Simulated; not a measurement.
# Identify the compound from its spectrum

Method: PBE, independent particles, with spin-orbit coupling, line width 0.05 eV (Gaussian); metals get a typed carrier damping. The response is along the first axis of the cell.

```tsv
E (eV)	absorbance (%)
0.00	0.00
0.25	0.00
0.50	0.01
0.75	0.08
1.00	0.17
1.25	0.26
1.50	0.50
1.75	0.55
2.00	0.57
2.25	0.61
2.50	0.65
2.75	0.77
3.00	0.94
3.25	0.94
3.50	0.86
3.75	0.84
4.00	0.83
4.25	1.04
4.50	1.02
4.75	1.81
5.00	0.47
5.25	0.43
5.50	0.38
5.75	0.29
6.00	0.57
6.25	1.28
6.50	1.45
6.75	1.99
7.00	2.75
7.25	1.43
7.50	1.70
7.75	1.29
8.00	1.74
8.25	5.15
8.50	7.97
8.75	3.01
9.00	2.86
9.25	3.60
9.50	3.97
9.75	5.76
10.00	5.11
10.25	6.30
10.50	7.81
10.75	10.59
11.00	8.39
11.25	6.40
11.50	7.85
11.75	6.50
12.00	6.79
```

**Question.** Which of these systems gave the spectrum?
A. InBiSe2S sheet (P3m1)
B. CdH2S2 sheet (P-3m1)
C. NiSeS sheet (P3m1)
D. TaSF3 sheet (Pmmm)

**Answer.** D. TaSF3 sheet (Pmmm): least direct gap 0.46 eV, static polarisability 1.10 Å, strongest peak along the first axis at 10.65 eV. The others: NiSeS sheet (P3m1), least direct gap 0.71 eV, static polarisability 17.21 Å, strongest peak along the first axis at 1.05 eV; InBiSe2S sheet (P3m1), least direct gap 1.14 eV, static polarisability 12.01 Å, strongest peak along the first axis at 3.98 eV; CdH2S2 sheet (P-3m1), least direct gap 2.55 eV, static polarisability 1.94 Å, strongest peak along the first axis at 5.25 eV.

Note: cells built here by substitution need not match a known phase.

Measured cost of this study's runs, whether or not they are used above (cutoff 420 eV), on shared hosts:

| run | level | formula | atoms | k-mesh | dense mesh | hardware | wall time |
| --- | --- | --- | --- | --- | --- | --- | --- |
| cell relaxation | PBE | TaSF3 | 5 | 9×9×1 | – | 4 threads of Intel Xeon 6975P-C (Granite Rapids) | 42 s |
| SCF and bands | PBE | TaSF3 | 5 | 9×9×1 | – | 4 threads of Intel Xeon 6975P-C (Granite Rapids) | 5.8 s |
| SCF and optical response | PBE, spin-orbit | TaSF3 | 5 | 9×9×1 | 12×12×1 | 4 threads of Intel Xeon 6975P-C (Granite Rapids) | 8.7 min |
| cell relaxation | PBE, spin-polarised | NiSeS | 3 | 9×9×1 | – | 4 threads of AMD EPYC 9R14 (Zen 4) | 19 s |
| SCF and bands | PBE, spin-polarised | NiSeS | 3 | 9×9×1 | – | 4 threads of AMD EPYC 9R14 (Zen 4) | 10 s |
| SCF and optical response | PBE, spin-orbit | NiSeS | 3 | 9×9×1 | 18×18×1 | 4 threads of AMD EPYC 9R14 (Zen 4) | 3.7 min |
| cell relaxation | PBE | InBiSe2S | 5 | 8×8×1 | – | 4 threads of Arm Neoverse V2 | 28 s |
| SCF and bands | PBE | InBiSe2S | 5 | 8×8×1 | – | 4 threads of Arm Neoverse V2 | 19 s |
| SCF and optical response | PBE, spin-orbit | InBiSe2S | 5 | 8×8×1 | 12×12×1 | 4 threads of Arm Neoverse V2 | 16 min |
| cell relaxation | PBE | CdH2S2 | 5 | 7×7×1 | – | 4 threads of Intel Xeon Platinum 8488C (Sapphire Rapids) | 16 s |
| SCF and bands | PBE | CdH2S2 | 5 | 7×7×1 | – | 4 threads of Intel Xeon Platinum 8488C (Sapphire Rapids) | 3.3 s |
| SCF and optical response | PBE, spin-orbit | CdH2S2 | 5 | 7×7×1 | 12×12×1 | 4 threads of Intel Xeon Platinum 8488C (Sapphire Rapids) | 2.3 min |

[Logs are printed without paths, hosts, clocks, repeated set-up lines and the standing remarks that a program may print on its own settings, such as how far it seeks lower states.]
